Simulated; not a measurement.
**Collinear magnetic orders of CoTe2 (Mattagamite)**

A self-consistent run ends on one state, which hangs on the start. Several orders of CoTe2 (Mattagamite) are therefore started and their energies compared.

Calculated with an electronic-structure code; PBE with U = 3.5 eV on Co d; plane-wave spin-polarised DFT, collinear, default PAW files, self-consistent single point.

The database entry behind the starting cell is an old determination (1938), so it need not match the best structure at ambient conditions.

### Step 1. Starting point

The structure is orthorhombic, space group Pnnm (No. 58). Conventional cell: a = 5.301 Å, b = 6.298 Å, c = 3.882 Å, α = 90.00°, β = 90.00°, γ = 90.00°. Nearest to Co lie 6 Te at 2.55 to 2.60 Å. Nearest to Te lie 3 Co at 2.55 to 2.60 Å and 1 Te at 2.92 Å. Farther neighbours and most contacts between anions are not listed.

### Step 2. Run 1 (ferro ++)

The first start has every moment pointing the same way.

input.yaml

```yaml
crystal:
  lattice:
    - [5.301, 0.0, 0.0]
    - [0.0, 6.298, 0.0]
    - [0.0, 0.0, 3.882]
  atoms:
    - { symbol: Co, position: [0.0, 0.0, 0.0], spin: 3.0 }
    - { symbol: Co, position: [0.5, 0.5, 0.5], spin: 3.0 }
    - { symbol: Te, position: [0.22, 0.36, 0.0] }
    - { symbol: Te, position: [0.28, 0.86, 0.5] }
    - { symbol: Te, position: [0.78, 0.64, 0.0] }
    - { symbol: Te, position: [0.72, 0.14, 0.5] }
magnetization:
  spin_polarized: true
kpoints:
  mp_grid: { grid: [4, 4, 6] }
hamiltonian:
  xc: pbe
  hubbard: { sites: [{ species: Co, l: d, u_eff: 3.5 }] }
scf:
  occupations: { method: fermi_dirac, width: 0.1 }
checkpoint:
  write: ground.run
  compress: false
  write_wavefunctions: false
  write_every: 100000
```

Command:

```
> dft run input.yaml --threads 4 --pin off --max-ram 8192MiB --backend cpu --events-out ev --progress --plain --runs-dir out
```

Then come: run 2 (antiferro +−); run 3 (antiferro q=(1/2,1/2,0) +−+−); order 4, typed as antiferro q=(1/2,0,1/2) +−+−; start 5: antiferro q=(0,1/2,0) +−+−; start 6: antiferro q=(0,1/2,1/2) +−+−; energies of the orders; check by the couplings. Settings of the main run: cutoff 420 eV, 4×4×6 k-mesh, Fermi-Dirac occupations, smearing width 0.1 eV, start orbitals atoms.

In doubt: couplings from runs with rigid moments are approximate, which bears on exchange couplings and what follows from them.

Before running: what should come out for the largest site moment in that state and net moment a cell in that state?

The site moments add up to 2.28 μB, near the cell's 2.01 μB; the space between the atoms is polarised against them. Symmetry leaves 2 kinds of site among the 6 atoms, and equivalent atoms carry values of equal size. Of the runs that finished, the ferromagnetic state from the start «ferro ++» lies lowest, with moments up to 1.27 μB, 96 meV a magnetic atom below the next, an antiferromagnetic state.

```
lowest state found                : ferromagnetic (started as ferro ++)
largest site moment in that state : 1.27 μB
net moment a cell in that state   : 2.01 μB
next state                        : antiferromagnetic, 96.1 meV a magnetic atom higher
```

The couplings rank the orders as the self-consistent runs do; the largest miss is 32.7 meV, on an order at 136 meV.

Wall times in the study that this comes from, which may hold more runs than are used here (PBE+U, spin-polarised, CoTe2, cutoff 420 eV), all on 4 threads of Arm Neoverse V1, shared host:

| run | atoms | k-mesh | runs | wall time |
| --- | --- | --- | --- | --- |
| SCF | 6 | 4×4×6 | 2 | 20 to 91 s each |
| SCF | 12 | 2×4×6 | 1 | 33 s |
| SCF | 12 | 4×4×6 | 2 | 46 to 50 s each |
| SCF | 12 | 4×2×6 | 1 | 40 s |
| SCF, exchange couplings and bands, from a saved state | 6 | 4×4×6 | 1 | 80 s |

Each time is that of one step. Some steps read the files of earlier runs, which need not all be listed here.

[Logs and program files are shortened in this print: banners, set-up blocks, solver, clock and traceback lines can be left out without a mark of their own.]

[Logs are printed without paths, hosts, clocks, repeated set-up lines and the standing remarks that a program may print on its own settings, such as how far it seeks lower states.]

[Hosts, paths, dates, database ids (printed as entryN), source tags and the programs' standing remarks are cut or masked in the printed files.]

[Where a cell is said to come from a database of computed structures, the database is the Materials Project.]
